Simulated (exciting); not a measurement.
# Core excitons at the Zr L₃ edge of ZrS2, part 2 of 3

How far do the exchange and direct terms reshape the Zr L₃ edge of ZrS2?

exciting sodium; X-ray absorption, core-level Bethe-Salpeter equation, exchange and statically screened direct term, Tamm-Dancoff, all-electron LAPW+lo LDA.

So far. Step 3 (A richer basis for the empty states): Against the first ground state the total energy moves by -12 meV an atom and the gap by 0.00 eV.

## 4. Screening, kernels and BSE for Zr atom 1

The absorber has 6 S at 2.55 Å (octahedral, site symmetry -3m).

File input.xml:

```
<input>
  <title>ZrS2</title>
  <structure speciespath="." autormt="false" epslat="1.0e-5">
    <crystal>
      <basevect>6.8597040181 0.0000000000 0.0000000000</basevect>
      <basevect>-3.4298520091 5.9406779420 0.0000000000</basevect>
      <basevect>0.0000000000 0.0000000000 11.0548978270</basevect>
    </crystal>
    <species speciesfile="Zr.xml" rmt="2.300">
      <atom coord="0.0000000000 0.0000000000 0.0000000000"/>
    </species>
    <species speciesfile="S.xml" rmt="2.300">
      <atom coord="0.6666666667 0.3333333333 0.7508000000"/>
      <atom coord="0.3333333333 0.6666666667 0.2492000000"/>
    </species>
  </structure>
  <groundstate do="skip" xctype="LDA_PW" ngridk="5 5 2" rgkmax="7" gmaxvr="14" nempty="8" swidth="0.001" maxscl="100" epsengy="1e-5"/>
  <xs xstype="BSE" ngridk="5 5 2" ngridq="5 5 2" vkloff="0.097 0.273 0.493" rgkmax="7" nempty="34" gqmax="3" lmaxapwwf="5" lmaxemat="3" broad="0.02903" tevout="true">
    <energywindow intv="79.232 80.849" points="439"/>
    <screening screentype="full" nempty="55"/>
    <BSE xas="true" xasspecies="1" xasatom="1" xasedge="L3" bsetype="singlet" nstlxas="1 30"/>
    <qpointset>
      <qpoint>0 0 0</qpoint>
    </qpointset>
    <plan>
      <doonly task="xsgeneigvec"/>
      <doonly task="writepmatxs"/>
      <doonly task="scrgeneigvec"/>
      <doonly task="scrwritepmat"/>
      <doonly task="screen"/>
      <doonly task="scrcoulint"/>
    </plan>
  </xs>
</input>
```

File input.xml for the exchange start (cutoff and plan only):

```
  gqmax="2"
  <plan>
    <doonly task="exccoulint"/>
  </plan>
```

File input.xml for the last start (plan only):

```
  <plan>
    <doonly task="bse"/>
  </plan>
```

Started as:

```sh
OMP_NUM_THREADS=1 mpirun -n 4 exciting
OMP_NUM_THREADS=1 mpirun -n 4 exciting
OMP_NUM_THREADS=4 exciting
```

Numbers of over 12 decimals in the logs are rounded to 6 here.

The log of the run:

```text
| EXCITING SODIUM started for task xsgeneigvec ( 301)                          =
One-shot GS runs for BSE calculations
One-shot GS runs for k+qmt/2 grids
Info(xsgeneigvec): Generating eigenvectors for Q-point      1
Info(xsgeneigvec): Generation of eigenvectors finished
| EXCITING SODIUM started for task writepmatxs ( 320)                          =
Info(writepmatxs): Momentum matrix elements finished
| EXCITING SODIUM started for task scrgeneigvec ( 401)                         =
One-shot GS runs for BSE calculations
One-shot GS runs for k+qmt/2 grids
Info(xsgeneigvec): Generating eigenvectors for Q-point      1
Using screening GS parameters.
Info(xsgeneigvec): Generation of eigenvectors finished
| EXCITING SODIUM started for task scrwritepmat ( 420)                         =
Info(writepmatxs): Momentum matrix elements finished
Info(scrwritepmat): Momentum matrix elements for screening finished
| EXCITING SODIUM started for task screen ( 430)                               =
Info(screenlauncher): Calculating screening for unshifted q-grid.
Info(screenlauncher): Number of q points:      10
Info(screenlauncher): lowest (partially)  unoccupied state:     13
Info(screenlauncher): highest (partially) occupied state  :     12
Info(screenlauncher): number of occupied states considered:   12
Info(screenlauncher): number of unoccupied states considered:   56
Info(screenlauncher): Starting loop over q-points
Info(screenlauncher): Screening for unshifted q-grid finished
Info(screenlauncher): Screening finished
| EXCITING SODIUM started for task scrcoulint ( 440)                           =
Info(scrcoulintlauncher): Setting up screened Coulomb interaction matrix W.
Info(scrcoulintlauncher): Using momentum transfer vectors from list :   1 to  1
Info(scrcoulintlauncher): Calculating screened Coulomb interaction matrix W
Info(scrcoulintlauncher): Momentum transfer list index: iqmt=  1
Info(scrcoulintlauncher): Momentum transfer: vqmtl=   0.000   0.000   0.000
Info(scrcoulintlauncher): Calculating RR block of W
Info(scrcoulint): Inspecting occupations...
Info(setranges_modxs): Number of non-reduced k-points:       50
Info(setranges_modxs): Number of states considered:       47
Info(setranges_modxs): Number of (partially) occupied states:       28
Info(setranges_modxs): Highest (partially) occupied states:       12
Info(setranges_modxs): Number of (partially) unoccupied states:       35
Info(setranges_modxs): Lowest (partially) unoccupied states:       13
Info(scrcoulint): Selecting transitions...
Info(select_transitions): Inspecting transitions in the  band interval:
  lowest occupied state:   7
  highest occupied state:  10
  lowest unoccupied state:  13
  highest unoccupied state:  42
  Opening gap with a scissor of:      0.000/H      0.000/eV
Info(select_transitions): Number of participating transitions:    6000
Info(scrcoulint): Size of file SCCLI will be about     0.273585 GB
Info(scrcoulint): Using q-grid
Info(scrcoulint): Number of reduced q-points:     10
Info(scrcoulint): Number of non-reduced q-points:     50
Info(scrcoulint): Calculating W(G1,G2,qr) fourier coefficients
Info(scrcoulint): Calculating W matrix elements
Info(scrcoulintlauncher): Screened coulomb interaction finished for iqmt=   1
| EXCITING SODIUM started for task exccoulint ( 441)                           =
Info(exccoulintlauncher): Setting up exchange interaction matrix V.
Info(exccoulintlauncher): Using momentum transfer vectors from list :   1 to  1
Info(exccoulintlauncher):Calculating exchange interaction matrix V
Info(exccoulintlauncher): Momentum transfer list index: iqmt=  1
Info(exccoulintlauncher): Momentum transfer: vqmtl=   0.000   0.000   0.000
Info(exccoulintlauncher): Calculating RR block of V
Info(exccoulint): Inspecting occupations...
Info(setranges_modxs): Number of non-reduced k-points:       50
Info(setranges_modxs): Number of states considered:       47
Info(setranges_modxs): Number of (partially) occupied states:       28
Info(setranges_modxs): Highest (partially) occupied states:       12
Info(setranges_modxs): Number of (partially) unoccupied states:       35
Info(setranges_modxs): Lowest (partially) unoccupied states:       13
Info(exccoulint): Selecting transitions...
Info(select_transitions): Inspecting transitions in the  band interval:
  lowest occupied state:   7
  highest occupied state:  10
  lowest unoccupied state:  13
  highest unoccupied state:  42
  Opening gap with a scissor of:      0.000/H      0.000/eV
Info(select_transitions): Number of participating transitions:    6000
Info(exccoulint): Size of file EXCLI will be about     0.273585 GB
Info(exccoulint): Generating plane wave matrix elements for momentum transfer iqmt=   1
  Timing (in seconds)	   :     382.251
Info(exccoulint): Generating V matrix elements
Info(exccoulint): Zeroing Coulomb potential at G+qmt index:  1
Info(exccoulintlauncher): Exchange interaction finished for iqmt=   1
| EXCITING SODIUM started for task bse ( 445)                                  =
Info(bselauncher): Init time:    1.145364
Info(bselauncher): Setting up and diagonalizing BSE Hamiltonian.
Info(bselauncher): Using momentum transfer vectors from list :   1 to  1
Info(bselauncher): Distributing qmt-points over   1 processes.
Info(bselauncher): BSE type: singlet
Info(bselauncher): Momentum transfer list index: iqmt=  1
Info(bselauncher): Momentum transfer: vqmtl=   0.000   0.000   0.000
Info(bse): Inspecting occupations...
Info(setranges_modxs): Number of non-reduced k-points:       50
Info(setranges_modxs): Number of states considered:       47
Info(setranges_modxs): Number of (partially) occupied states:       28
Info(setranges_modxs): Highest (partially) occupied states:       12
Info(setranges_modxs): Number of (partially) unoccupied states:       35
Info(setranges_modxs): Lowest (partially) unoccupied states:       13
Info(select_transitions): Inspecting transitions in the  band interval:
  lowest occupied state:   7
  highest occupied state:  10
  lowest unoccupied state:  13
  highest unoccupied state:  42
  Opening gap with a scissor of:      0.000/H      0.000/eV
Info(select_transitions): Number of participating transitions:    6000
Info(bse): Selecting transitions...
Info(bse):bsegap (eV):  2168.043242
Info(bse): Assembling BSE matrix
  RR/RA blocks of global BSE-Hamiltonian:
  Size of the Hamiltonian:    6000
  Number of k-points:      50
  Distributing matrix to   1 processes
  Local matrix shape   6000 x  6000
Info(bse): max local RAM needed for BSE matrices ~     0.536442 GB
Info(setup_bse_block): Setting up RR part of hamiltonian
Info(setup_bse_block): Singlet spin state
Info(bse): Diagonalizing RR Hamiltonian (TDA)
Info(bse): Invoking Lapack routine ZHEEVR
      6000 eigen solutions found in the interval:
         i1=       1 i2=    6000
Info(bse): Writing excition energies and oscillator strengths to text file.
Info(makespectrum_dist): Making spectrum using formula for coupling with time reversed AR basis.
Info(makespectrum_dist): Using formalism for vanishing momentum transfer.
Info(writederived): Writing quantities derived from the macroscopic dielectric function.
Info(bselauncher): Spectrum finished for iqmt=  1
Info(bselauncher): All done for BSE type singlet
```

Run time: 12 min. Hardware: 4 MPI ranks of Arm Neoverse V2, shared host.

Wall time by task: xsgeneigvec 3.8 s, writepmatxs 5.5 s, scrgeneigvec 2.5 s, scrwritepmat 2.1 s, screen 46 s, scrcoulint 1.9 min, exccoulint 7.4 min, bse 1.9 min.

The Zr L₃ spectrum of Zr atom 1 (energy from the Kohn–Sham onset, core level to the lowest empty state found on the meshes used, 2168.01 eV; the ground-state mesh sets it, and the shifted mesh has its lowest transition 0.04 eV above it; Im ε scaled to the maximum of the singlet run; cut below the end of the band set):

```csv
E (eV),isotropic,ε ⊥ c,ε ∥ c
-7.0,0.03,0.03,0.03
-6.5,0.03,0.03,0.03
-6.0,0.04,0.03,0.04
-5.5,0.04,0.04,0.04
-5.0,0.05,0.05,0.05
-4.5,0.06,0.06,0.07
-4.0,0.08,0.08,0.09
-3.5,0.11,0.11,0.12
-3.0,0.17,0.16,0.17
-2.5,0.26,0.25,0.27
-2.0,0.44,0.43,0.47
-1.5,0.78,0.76,0.83
-1.0,0.99,0.97,1.03
-0.5,0.77,0.77,0.76
0.0,0.63,0.66,0.57
0.5,0.65,0.70,0.55
1.0,0.70,0.73,0.62
1.5,0.70,0.70,0.72
2.0,0.63,0.59,0.70
2.5,0.44,0.41,0.50
3.0,0.28,0.26,0.31
3.5,0.20,0.19,0.22
4.0,0.16,0.16,0.17
4.5,0.14,0.14,0.14
5.0,0.12,0.12,0.11
5.5,0.11,0.11,0.10
6.0,0.11,0.12,0.10
6.5,0.11,0.12,0.10
7.0,0.12,0.12,0.10
7.5,0.13,0.13,0.12
8.0,0.15,0.15,0.14
8.5,0.16,0.17,0.15
9.0,0.17,0.18,0.17
9.5,0.18,0.18,0.18
10.0,0.17,0.17,0.19
10.5,0.16,0.16,0.17
11.0,0.14,0.14,0.15
11.5,0.13,0.13,0.13
12.0,0.12,0.12,0.11
12.5,0.11,0.11,0.10
13.0,0.10,0.10,0.10
13.5,0.09,0.09,0.09
14.0,0.09,0.09,0.09
14.5,0.08,0.08,0.08
15.0,0.08,0.08,0.08
15.5,0.09,0.09,0.08
16.0,0.10,0.10,0.09
16.5,0.11,0.11,0.10
17.0,0.10,0.10,0.10
17.5,0.09,0.09,0.10
18.0,0.08,0.08,0.09
18.5,0.09,0.08,0.10
19.0,0.09,0.08,0.10
19.5,0.09,0.09,0.10
20.0,0.09,0.09,0.10
20.5,0.09,0.09,0.09
21.0,0.09,0.09,0.09
```

Maxima (height): -1.1 eV (1.00), 1.3 eV (0.71) and 9.6 eV (0.18).

The Hamiltonian has 6000 rows. The lowest groups of eigenvalues and the brightest ones, on the scale above (the program counts from the shifted mesh's onset, 0.04 eV higher). Core spinors bring spin-forbidden partners, so dark means forbidden by spin or by symmetry, and the shifted mesh splits states that symmetry would keep together:

```
energy (eV)  states within 10 meV  relative strength
     -1.132                     2               1.00
     -1.122                     2               0.30
     -1.096                     2               0.91
     -1.085                     2               0.34
     -1.062                     2               0.68
     -1.051                     2               0.29
      2.061                     4               0.15
```

## 5. Independent particles

Changes to input.xml since step 4:

```diff
@@ -20,3 +20,3 @@
     <screening screentype="full" nempty="55"/>
-    <BSE xas="true" xasspecies="1" xasatom="1" xasedge="L3" bsetype="singlet" nstlxas="1 30"/>
+    <BSE xas="true" xasspecies="1" xasatom="1" xasedge="L3" bsetype="IP" nstlxas="1 30"/>
     <qpointset>
@@ -25,8 +25,3 @@
     <plan>
-      <doonly task="xsgeneigvec"/>
-      <doonly task="writepmatxs"/>
-      <doonly task="scrgeneigvec"/>
-      <doonly task="scrwritepmat"/>
-      <doonly task="screen"/>
-      <doonly task="scrcoulint"/>
+      <doonly task="bse"/>
     </plan>
```

Started as:

```sh
OMP_NUM_THREADS=4 exciting
```

The log of the run:

```text
| EXCITING SODIUM started for task bse ( 445)                                  =
Info(bselauncher): Init time:    0.600070
Info(bselauncher): Setting up and diagonalizing BSE Hamiltonian.
Info(bselauncher): Using momentum transfer vectors from list :   1 to  1
Info(bselauncher): Distributing qmt-points over   1 processes.
Info(bselauncher): BSE type: IP
Info(bselauncher): Momentum transfer list index: iqmt=  1
Info(bselauncher): Momentum transfer: vqmtl=   0.000   0.000   0.000
Info(bse): Inspecting occupations...
Info(setranges_modxs): Number of non-reduced k-points:       50
[...]
highest unoccupied state:  42
  Opening gap with a scissor of:      0.000/H      0.000/eV
Info(select_transitions): Number of participating transitions:    6000
Info(bse): Selecting transitions...
Info(bse):bsegap (eV):  2168.043242
Info(bse): IP requested, nothing much to do
Info(bse): Writing excition energies and oscillator strengths to text file.
Info(makespectrum_dist): Making spectrum using formula for coupling with time reversed AR basis.
Info(makespectrum_dist): Using formalism for vanishing momentum transfer.
Info(writederived): Writing quantities derived from the macroscopic dielectric function.
Info(bselauncher): Spectrum finished for iqmt=  1
Info(bselauncher): All done for BSE type IP
```

Wall time 1.5 s (4 threads).

Maxima (height): 2.3 eV (0.67), 4.0 eV (0.56), 11.0 eV (0.25) and 17.1 eV (0.16). The spectrum differs from the singlet run by 74 % r.m.s. Moving the earlier curve by +2.9 eV leaves 28 %. The highest maximum lies at 2.3 eV (0.67), against -1.1 eV (1.00).

## 6. Exchange alone

Changes to input.xml since step 5:

```diff
@@ -20,3 +20,3 @@
     <screening screentype="full" nempty="55"/>
-    <BSE xas="true" xasspecies="1" xasatom="1" xasedge="L3" bsetype="IP" nstlxas="1 30"/>
+    <BSE xas="true" xasspecies="1" xasatom="1" xasedge="L3" bsetype="RPA" nstlxas="1 30"/>
     <qpointset>
```

Started as:

```sh
OMP_NUM_THREADS=4 exciting
```

The log of the run:

```text
| EXCITING SODIUM started for task bse ( 445)                                  =
Info(bselauncher): Init time:    0.639516
Info(bselauncher): Setting up and diagonalizing BSE Hamiltonian.
Info(bselauncher): Using momentum transfer vectors from list :   1 to  1
Info(bselauncher): Distributing qmt-points over   1 processes.
Info(bselauncher): BSE type: RPA
Info(bselauncher): Momentum transfer list index: iqmt=  1
Info(bselauncher): Momentum transfer: vqmtl=   0.000   0.000   0.000
Info(bse): Inspecting occupations...
Info(setranges_modxs): Number of non-reduced k-points:       50
[...]
Info(setup_bse_block): Setting up RR part of hamiltonian
Info(setup_bse_block): Using RPA approximation
Info(bse): Diagonalizing RR Hamiltonian (TDA)
Info(bse): Invoking Lapack routine ZHEEVR
      6000 eigen solutions found in the interval:
         i1=       1 i2=    6000
Info(bse): Writing excition energies and oscillator strengths to text file.
Info(makespectrum_dist): Making spectrum using formula for coupling with time reversed AR basis.
Info(makespectrum_dist): Using formalism for vanishing momentum transfer.
Info(writederived): Writing quantities derived from the macroscopic dielectric function.
Info(bselauncher): Spectrum finished for iqmt=  1
Info(bselauncher): All done for BSE type RPA
```

Elapsed: 1.9 min, on 4 threads.

Maxima (height): 2.3 eV (0.67), 4.0 eV (0.56), 11.0 eV (0.25) and 17.1 eV (0.16). The spectrum is that of the independent-particle run within 1 %.

## 7. Direct term alone

Changes to input.xml since step 6:

```diff
@@ -20,3 +20,3 @@
     <screening screentype="full" nempty="55"/>
-    <BSE xas="true" xasspecies="1" xasatom="1" xasedge="L3" bsetype="RPA" nstlxas="1 30"/>
+    <BSE xas="true" xasspecies="1" xasatom="1" xasedge="L3" bsetype="triplet" nstlxas="1 30"/>
     <qpointset>
```

Started as:

```sh
OMP_NUM_THREADS=4 exciting
```

The log of the run:

```text
| EXCITING SODIUM started for task bse ( 445)                                  =
Info(bselauncher): Init time:    0.624113
Info(bselauncher): Setting up and diagonalizing BSE Hamiltonian.
Info(bselauncher): Using momentum transfer vectors from list :   1 to  1
Info(bselauncher): Distributing qmt-points over   1 processes.
Info(bselauncher): BSE type: triplet
Info(bselauncher): Momentum transfer list index: iqmt=  1
Info(bselauncher): Momentum transfer: vqmtl=   0.000   0.000   0.000
Info(bse): Inspecting occupations...
[...]
Info(setup_bse_block): Setting up RR part of hamiltonian
Info(setup_bse_block): Triplet spin state
Info(bse): Diagonalizing RR Hamiltonian (TDA)
Info(bse): Invoking Lapack routine ZHEEVR
      6000 eigen solutions found in the interval:
         i1=       1 i2=    6000
Info(bse): Writing excition energies and oscillator strengths to text file.
Info(makespectrum_dist): Making spectrum using formula for coupling with time reversed AR basis.
Info(makespectrum_dist): Using formalism for vanishing momentum transfer.
Info(writederived): Writing quantities derived from the macroscopic dielectric function.
Info(bselauncher): Spectrum finished for iqmt=  1
Info(bselauncher): All done for BSE type triplet
```

The job ended after 2.1 min (4 threads).

Maxima (height): -1.1 eV (1.00), 1.3 eV (0.71) and 9.6 eV (0.18). The spectrum is that of the singlet run within 1 %.

## 8. Broadening

Changed against the first singlet run: half width (eV) from 0.79 to 2.37.

Changes to input.xml since step 7:

```diff
@@ -17,6 +17,6 @@
   <groundstate do="skip" xctype="LDA_PW" ngridk="5 5 2" rgkmax="7" gmaxvr="14" nempty="8" swidth="0.001" maxscl="100" epsengy="1e-5"/>
-  <xs xstype="BSE" ngridk="5 5 2" ngridq="5 5 2" vkloff="0.097 0.273 0.493" rgkmax="7" nempty="34" gqmax="3" lmaxapwwf="5" lmaxemat="3" broad="0.02903" tevout="true">
+  <xs xstype="BSE" ngridk="5 5 2" ngridq="5 5 2" vkloff="0.097 0.273 0.493" rgkmax="7" nempty="34" gqmax="3" lmaxapwwf="5" lmaxemat="3" broad="0.08710" tevout="true">
     <energywindow intv="79.232 80.849" points="439"/>
     <screening screentype="full" nempty="55"/>
-    <BSE xas="true" xasspecies="1" xasatom="1" xasedge="L3" bsetype="triplet" nstlxas="1 30"/>
+    <BSE xas="true" xasspecies="1" xasatom="1" xasedge="L3" bsetype="singlet" nstlxas="1 30"/>
     <qpointset>
```

Started as:

```sh
OMP_NUM_THREADS=4 exciting
```

The log of the run:

```text
| EXCITING SODIUM started for task bse ( 445)                                  =
Info(bselauncher): Init time:    1.094809
Info(bselauncher): Setting up and diagonalizing BSE Hamiltonian.
Info(bselauncher): Using momentum transfer vectors from list :   1 to  1
Info(bselauncher): Distributing qmt-points over   1 processes.
Info(bselauncher): BSE type: singlet
Info(bselauncher): Momentum transfer list index: iqmt=  1
Info(bselauncher): Momentum transfer: vqmtl=   0.000   0.000   0.000
Info(bse): Inspecting occupations...
[...]
Info(setup_bse_block): Setting up RR part of hamiltonian
Info(setup_bse_block): Singlet spin state
Info(bse): Diagonalizing RR Hamiltonian (TDA)
Info(bse): Invoking Lapack routine ZHEEVR
      6000 eigen solutions found in the interval:
         i1=       1 i2=    6000
Info(bse): Writing excition energies and oscillator strengths to text file.
Info(makespectrum_dist): Making spectrum using formula for coupling with time reversed AR basis.
Info(makespectrum_dist): Using formalism for vanishing momentum transfer.
Info(writederived): Writing quantities derived from the macroscopic dielectric function.
Info(bselauncher): Spectrum finished for iqmt=  1
Info(bselauncher): All done for BSE type singlet
```

Elapsed: 2.1 min, on 4 threads.

Against the singlet run the r.m.s. difference is 38 %. The highest maximum lies at -0.2 eV (0.49), against -1.1 eV (1.00). Only the width of each line changes; the area stays. A table step wider than the lines misses their tops.

| E (eV) | first run | this run |
| --- | --- | --- |
| -11.0 | 0.01 | 0.03 |
| -10.0 | 0.01 | 0.04 |
| -9.0 | 0.02 | 0.04 |
| -8.0 | 0.02 | 0.05 |
| -7.0 | 0.03 | 0.07 |
| -6.0 | 0.04 | 0.09 |
| -5.0 | 0.05 | 0.12 |
| -4.0 | 0.08 | 0.18 |
| -3.0 | 0.17 | 0.26 |
| -2.0 | 0.44 | 0.38 |
| -1.0 | 0.99 | 0.47 |
| 0.0 | 0.63 | 0.49 |
| 1.0 | 0.70 | 0.46 |
| 2.0 | 0.63 | 0.41 |
| 3.0 | 0.28 | 0.32 |
| 4.0 | 0.16 | 0.24 |
| 5.0 | 0.12 | 0.19 |
| 6.0 | 0.11 | 0.17 |
| 7.0 | 0.12 | 0.16 |
| 8.0 | 0.15 | 0.15 |
| 9.0 | 0.17 | 0.15 |
| 10.0 | 0.17 | 0.15 |
| 11.0 | 0.14 | 0.14 |
| 12.0 | 0.12 | 0.12 |
| 13.0 | 0.10 | 0.11 |
| 14.0 | 0.09 | 0.10 |
| 15.0 | 0.08 | 0.10 |
| 16.0 | 0.10 | 0.10 |
| 17.0 | 0.10 | 0.09 |
| 18.0 | 0.08 | 0.09 |
| 19.0 | 0.09 | 0.09 |
| 20.0 | 0.09 | 0.08 |
| 21.0 | 0.09 | 0.08 |

(Continued in part 3 of 3.)

[Banner, clock and machine lines of the logs are left out without a mark of their own.]

[Logs are printed without paths, hosts, clocks, repeated set-up lines and the standing remarks that a program may print on its own settings, such as how far it seeks lower states.]

[Hosts, paths, dates, database ids (printed as entryN), source tags and the programs' standing remarks are cut or masked in the printed files.]
